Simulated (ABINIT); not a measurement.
# FeS2 (Marcasite): G0W0 with ABINIT, start to end, part 3 of 3

How does a plane-wave GW calculation on FeS2 (Marcasite) run from the first input to the gap?

ABINIT 10.8.3; PBE and many-body steps on it, plane waves. Known limits of the many-body steps: not at the basis limit; no spin polarisation; d states lean on the start; coarse k mesh.

So far. Step 3 (Bands along the symmetry lines): The gap is 0.787 eV, −0.050 eV from the run before at this level. Step 4 (Empty states on the mesh, 4×2×4 mesh, 93 bands): On this mesh the gap is 0.829 eV.

The database entry behind the starting cell differs from later determinations by our own check (an axis about 0.6 % short against later determinations), so it need not match the best structure at ambient conditions.

**5. Screening, 4×2×4 mesh, 85 bands, screening to 103.4 eV**

The RPA dielectric matrix is built and inverted for each q.

This step: RPA screening on PBE, plane waves, norm-conserving pseudopotentials.

Contents of run.abi:

```
acell 3*1.0 Angstrom
rprim 
  4.440000000000 0.000000000000 0.000000000000
  0.000000000000 5.390000000000 0.000000000000
  0.000000000000 0.000000000000 3.370000000000
ntypat 2
znucl 26 16
natom 6
typat 1 1 2 2 2 2
xred 
  0.000000000000 0.000000000000 0.000000000000
  0.500000000000 0.500000000000 0.500000000000
  0.203000000000 0.375000000000 0.000000000000
  0.297000000000 0.875000000000 0.500000000000
  0.797000000000 0.625000000000 0.000000000000
  0.703000000000 0.125000000000 0.500000000000
pp_dirpath "pseudos"
pseudos "Fe.upf, S.upf"
ecut 41
ngkpt 4 2 4
nshiftk 1
shiftk 0 0 0
kptopt 1
chksymbreak 0
istwfk *1
occopt 1
irdwfk 1
optdriver 3
nband 85
ecuteps 3.8
inclvkb 2
awtr 1
symchi 1
indata_prefix "in"
outdata_prefix "out"
tmpdata_prefix "tmp"
```

Launch:

```sh
$ OMP_NUM_THREADS=1 mpirun -n 4 abinit run.abi > log
```

Numbers of over 12 decimals in the logs are rounded to 6 here.

The log of the run:

```text
.Version 10.8.3 of ABINIT. v10.8.2 released Aug 2026.

 Symmetries : space group Pn n m (# 58); Bravais oP (primitive ortho.)
[... echo of the input left out ...]
== DATASET  1 ==================================================================
-   mpi_nproc: 4, omp_nthreads: 1 (-1 if OMP is not activated)

--- !DatasetInfo
iteration_state: {dtset: 1, }
dimensions: {natom: 6, nkpt: 18, mband: 85, nsppol: 1, nspinor: 1, nspden: 1, mpw: 6852, }
cutoff_energies: {ecut:  41.0, pawecutdg:  -1.0, }
electrons: {nelect:   5.60000000E+01, charge:   0.00000000E+00, occopt:   1.00000000E+00, tsmear:   1.00000000E-02, }

 SCREENING: Calculation of the susceptibility and dielectric matrices

 Based on a program developped by R.W. Godby, V. Olevano, G. Onida, and L. Reining.
 Incorporated in ABINIT by V. Olevano, G.-M. Rignanese, and M. Torrent.
.Using double precision arithmetic ; gwpc =  8

[... cell and pseudopotentials left out ...]
--------------------------------------------------------------------------------

 ==== K-mesh for the wavefunctions ====
 Number of points in the irreducible wedge :    18
[... list of points left out ...]
 Together with  8 symmetry operations and time-reversal symmetry
 yields    32 points in the full Brillouin Zone.

 ==== Q-mesh for the screening function ====
 Number of points in the irreducible wedge :    18
[... list of points left out ...]
 Together with  8 symmetry operations and time-reversal symmetry
 yields    32 points in the full Brillouin Zone.

 setmesh: FFT mesh size selected  =    32x   40x   24
          total number of points  =        30720

 vcoul_init : cutoff-mode = AUXILIARY_FUNCTION
 q-points for optical limit:   1
     1)      0.000010    0.000020    0.000030

- screening: taking advantage of time-reversal symmetry
- Maximum band index for partially occupied states nbvw = 28
- Remaining bands to be divided among processors   nbcw = 57
- Number of bands treated by each node ~14

 Number of electrons calculated from density =   56.0000; Expected =   56.0000
 average of density, n =  0.102894
 r_s =    1.3239
 omega_plasma =   30.9422 [eV]

 calculating chi0 at frequencies [eV] :
  1    0.000000E+00    0.000000E+00
  2    0.000000E+00    3.094215E+01

--------------------------------------------------------------------------------
  q-point number  1        q = ( 0.000000, 0.000000, 0.000000) [r.l.u.]
--------------------------------------------------------------------------------
[... chi0 elements left out ...]
 For q-point:  0.000010 0.000020 0.000030
  dielectric constant =  19.4496
  dielectric constant without local fields =  20.0724

  Average fulfillment of the sum rule on Im[epsilon] for q-point    1 :     39.78  [%]
[... wings left out ...]
  q-point number  2        q = ( 0.250000, 0.000000, 0.000000) [r.l.u.]
--------------------------------------------------------------------------------
[... chi0 elements left out ...]
  Average fulfillment of the sum rule on Im[epsilon] for q-point    2 :     51.72  [%]

 [... 16 further q-points ...]
```

Elapsed: 2.3 min, on 4 MPI ranks of Arm Neoverse V1, shared host; peak memory 2.1 GiB; 9.3 min of CPU time.

Numbers from this step:

```yaml
eps_infinity_with_local_fields_on_this_mesh_along_the_program_s_q_direction: 19.45
the_same_without_local_fields: 20.07
plasma_frequency: 30.94 eV
plane_waves_in_the_screening_matrix: 191
```

Local fields lower ε∞ by 3 %. On a Γ-centred mesh this coarse the value itself is usually too large, while a short band sum pulls it down.

**6. Self-energy, 4×2×4 mesh, 85 bands, screening to 103.4 eV**

The self-energy is evaluated for the states that the input lists, and the levels follow from it, in one-shot runs by the linearised quasiparticle equation.

This step: G0W0 on PBE, plane waves, norm-conserving pseudopotentials.

Edit run.abi of step 5 so:

```diff
@@ -27,8 +27,19 @@
 irdwfk 1
-optdriver 3
+optdriver 4
 nband 85
+gwcalctyp 0
+ecutsigx 41
+symsigma 1
+nkptgw 3
+kptgw 
+  0.2500000000 0.0000000000 0.2500000000
+  0.0000000000 0.5000000000 0.5000000000
+  0.0000000000 0.0000000000 0.0000000000
+bdgw 
+  27 30
+  27 30
+  27 30
 ecuteps 3.8
-inclvkb 2
-awtr 1
-symchi 1
+irdscr 1
+ppmodel 1
 indata_prefix "in"
```

The log of the run:

```text
.Version 10.8.3 of ABINIT. v10.8.2 released Aug 2026.

 Symmetries : space group Pn n m (# 58); Bravais oP (primitive ortho.)
[... echo of the input left out ...]
== DATASET  1 ==================================================================
-   mpi_nproc: 4, omp_nthreads: 1 (-1 if OMP is not activated)

--- !DatasetInfo
iteration_state: {dtset: 1, }
dimensions: {natom: 6, nkpt: 18, mband: 85, nsppol: 1, nspinor: 1, nspden: 1, mpw: 6852, }
cutoff_energies: {ecut:  41.0, pawecutdg:  -1.0, }
electrons: {nelect:   5.60000000E+01, charge:   0.00000000E+00, occopt:   1.00000000E+00, tsmear:   1.00000000E-02, }

 SIGMA: Calculation of the GW corrections

 Based on a program developped by R.W. Godby, V. Olevano, G. Onida, and L. Reining.
 Incorporated in ABINIT by V. Olevano, G.-M. Rignanese, and M. Torrent.
.Using double precision arithmetic ; gwpc =  8

[... cell and pseudopotentials left out ...]
--------------------------------------------------------------------------------

 ==== K-mesh for the wavefunctions ====
 Number of points in the irreducible wedge :    18
[... list of points left out ...]
 Together with  8 symmetry operations and time-reversal symmetry
 yields    32 points in the full Brillouin Zone.

 ==== Q-mesh for screening function ====
 Number of points in the irreducible wedge :    18
[... list of points left out ...]
 Together with  8 symmetry operations and time-reversal symmetry
 yields    32 points in the full Brillouin Zone.

 vcoul_init : cutoff-mode = AUXILIARY_FUNCTION
 q-points for optical limit:   1
     1)      0.000010    0.000020    0.000030
 setmesh: FFT mesh size selected  =    50x   60x   40
          total number of points  =       120000

 Number of electrons calculated from density =   56.0000; Expected =   56.0000
 average of density, n =  0.102894
 r_s =    1.3239
 omega_plasma =   30.9422 [eV]

 === KS Band Gaps ===
  >>>> For spin  1
   Minimum direct gap =   1.1713 [eV], located at k-point      :   0.0000  0.5000  0.5000
   Fundamental gap    =   0.8286 [eV], Top of valence bands at :   0.2500  0.0000  0.2500
                                       Bottom of conduction at :   0.0000  0.5000  0.5000
 SIGMA fundamental parameters:
 PLASMON POLE MODEL  1
 number of plane-waves for SigmaX                 6807
 number of plane-waves for SigmaC and W            191
 number of plane-waves for wavefunctions          6807
 number of bands                                    85
 number of independent spin polarizations            1
 number of spinorial components                      1
 number of k-points in IBZ                          18
 number of q-points in IBZ                          18
 number of symmetry operations                       8
 number of k-points in BZ                           32
 number of q-points in BZ                           32
 number of frequencies for dSigma/dE                 9
 frequency step for dSigma/dE [eV]                0.25
 number of omega for Sigma on real axis              0
 max omega for Sigma on real axis  [eV]           0.00
 zcut for avoiding poles [eV]                     0.10

 EPSILON^-1 parameters (SCR file):
 dimension of the eps^-1 matrix on file            191
 dimension of the eps^-1 matrix used               191
 number of plane-waves for wavefunctions          6807
 number of bands                                    85
 number of q-points in IBZ                          18
 number of frequencies                               2
 number of real frequencies                          1
 number of imag frequencies                          1

 matrix elements of self-energy operator (all in [eV])

 Perturbative Calculation

--- !SelfEnergy_ee
iteration_state: {dtset: 1, }
kpoint     : [   0.250,    0.000,    0.250, ]
spin       : 1
KS_gap     :    1.298
QP_gap     :    1.577
Delta_QP_KS:    0.278
data: !SigmaeeData |
     Band     E0 <VxcDFT>   SigX SigC(E0)      Z dSigC/dE  Sig(E)    E-E0       E
       27   9.233 -24.875 -29.276   5.808   0.721  -0.388 -23.861   1.014  10.247
       28   9.435 -25.348 -29.749   5.854   0.721  -0.387 -24.300   1.048  10.483
       29  10.734 -23.794 -17.869  -4.123   0.736  -0.359 -22.468   1.326  12.060
       30  11.092 -23.729 -18.619  -3.384   0.736  -0.359 -22.459   1.270  12.362

--- !SelfEnergy_ee
iteration_state: {dtset: 1, }
kpoint     : [   0.000,    0.500,    0.500, ]
spin       : 1
KS_gap     :    1.171
QP_gap     :    1.523
Delta_QP_KS:    0.352
data: !SigmaeeData |
     Band     E0 <VxcDFT>   SigX SigC(E0)      Z dSigC/dE  Sig(E)    E-E0       E
       27   9.093 -27.107 -32.630   7.172   0.703  -0.422 -25.948   1.159  10.251
       28   9.093 -27.107 -32.630   7.172   0.703  -0.422 -25.948   1.159  10.251
       29  10.264 -26.782 -21.223  -3.469   0.722  -0.384 -25.272   1.510  11.774
       30  10.264 -26.782 -21.223  -3.469   0.722  -0.384 -25.272   1.510  11.774

--- !SelfEnergy_ee
iteration_state: {dtset: 1, }
kpoint     : [   0.000,    0.000,    0.000, ]
spin       : 1
KS_gap     :    1.658
QP_gap     :    1.056
Delta_QP_KS:   -0.602
data: !SigmaeeData |
     Band     E0 <VxcDFT>   SigX SigC(E0)      Z dSigC/dE  Sig(E)    E-E0       E
       27   8.678 -26.408 -30.502   5.734   0.708  -0.413 -25.248   1.161   9.838
       28   8.927 -25.539 -27.685   3.737   0.721  -0.387 -24.392   1.147  10.075
       29  10.585 -13.297  -9.661  -2.945   0.789  -0.267 -12.752   0.546  11.131
       30  10.849 -26.694 -22.250  -2.464   0.723  -0.382 -25.262   1.433  12.282

== END DATASET(S) ==============================================================
================================================================================

 -outvars: echo values of variables after computation  --------
           etotal      0.0000000000E+00
            nband          85
             nkpt          18
          spgroup          58
 [... the other variables as echoed above ...]

 Calculation completed.
```

It took 18 s on 4 MPI ranks; peak memory 1.7 GiB.

This step gave:

```yaml
g0w0_gap_on_the_points_computed: 0.6480 eV
starting_gap_on_the_mesh: 0.8286 eV
k_of_the_valence_top: 0.25, 0, 0.25
k_of_the_conduction_bottom: 0, 0, 0
z_at_the_valence_top: 0.721
z_at_the_conduction_bottom: 0.789
least_direct_g0w0_gap_on_the_computed_points: 1.056 eV
```

The gap on the mesh goes from 0.83 eV to 0.65 eV, a correction of −0.18 eV.

Limits: finite bands, cutoff and mesh; no spin polarisation; d states lean on the start; coarse k mesh. v1 is the top filled band, c1 the lowest empty one. Levels before and after the correction, in eV, zero at the valence-band top of each column:

|  | conduction bottom | valence top |
| --- | --- | --- |
| Kohn-Sham | 0.83 | 0.00 |
| G0W0 | 0.65 | 0.00 |

|  | level | energy (eV) |
| --- | --- | --- |
| Kohn-Sham | (0.25 0 0.25) v2 | -0.202 |
| Kohn-Sham | (0.25 0 0.25) v1 | 0.000 |
| Kohn-Sham | (0.25 0 0.25) c1 | 1.298 |
| Kohn-Sham | (0.25 0 0.25) c2 | 1.657 |
| Kohn-Sham | Γ v2 | -0.758 |
| Kohn-Sham | Γ v1 | -0.508 |
| Kohn-Sham | Γ c1 | 1.150 |
| Kohn-Sham | Γ c2 | 1.414 |
| G0W0 | (0.25 0 0.25) v2 | -0.236 |
| G0W0 | (0.25 0 0.25) v1 | 0.000 |
| G0W0 | (0.25 0 0.25) c1 | 1.577 |
| G0W0 | (0.25 0 0.25) c2 | 1.879 |
| G0W0 | Γ v2 | -0.645 |
| G0W0 | Γ v1 | -0.408 |
| G0W0 | Γ c1 | 0.648 |
| G0W0 | Γ c2 | 1.799 |

**7. Where the time went**

Times are wall times on 4 MPI ranks of Arm Neoverse V1, shared host, good to a factor of about two.

| step | time | share | memory (GiB) |
| --- | --- | --- | --- |
| ground state | 3.2 min | 31 % | 0.5 |
| bands along the symmetry lines | 2.8 min | 28 % | 0.64 |
| empty states on the mesh | 92 s | 15 % | 0.48 |
| screening | 2.3 min | 23 % | 2.1 |
| self-energy | 18 s | 3 % | 1.7 |

**8. Results**

| Item | Value |
| --- | --- |
| PBE gap | 0.79 eV, indirect |
| G0W0 gap on the mesh | 0.65 eV |
| G0W0 gap over the zone (rigid shift) | 0.61 eV |
| GW settings | 4×2×4 mesh, 85 bands, screening to 103.4 eV, Godby-Needs plasmon pole |
| known limits | not at the basis limit; no spin polarisation; d states lean on the start; coarse k mesh |

G0W0 moves the gap on the mesh from 0.83 eV to 0.65 eV (−0.18 eV), with Z of 0.72 and 0.79 at the edges. The mesh misses the band edges by 0.04 eV in all; a rigid shift gives 0.61 eV for the zone. Local fields lower the RPA ε∞ on this mesh from 20.07 to 19.45; a Γ-centred mesh this coarse tends to raise both, most where the direct gap is narrow, while a short band sum lowers them. Only 3 of the mesh's irreducible points were corrected, so a valley elsewhere could overtake. Bands and cutoff are finite, so the gap is not at the basis limit. The miss can reach some tenths of an eV and take either sign; the mesh is an error of its own. In the G0W0 run levels were corrected at 3 k points alone, so a gap called «on the mesh» is the least over those, and an edge elsewhere would be missed. The 4×2×4 mesh is coarse for this cell, which bears on the long-range parts of exchange and screening. The runs have no spin polarisation. For a closed low-spin shell that is the natural state; where a d or f shell is open it is a constraint, and the gap is then not the crystal's own. With d states at the gap, one-shot GW leans hard on its start.

[Paths, hosts, dates, memory and timing lines, banners, echoed tables and standing remarks are left out of the program output.]

[Logs are printed without paths, hosts, clocks, repeated set-up lines and the standing remarks that a program may print on its own settings, such as how far it seeks lower states.]

[Runs of the session that timed out or met a known fault of the program may be left out.]

[Hosts, paths, dates, database ids (printed as entryN), source tags and the programs' standing remarks are cut or masked in the printed files.]

[G0W0 gaps are taken among the corrected bands and points alone; a level outside them can change the order at an edge.]

[Where the unnamed code stands beside ABINIT at settings called matched, ABINIT's density can come from a denser mesh and the files from another edition; pairs whose starting gaps differed by over 0.03 eV were left out, so agreement reads better than it is.]
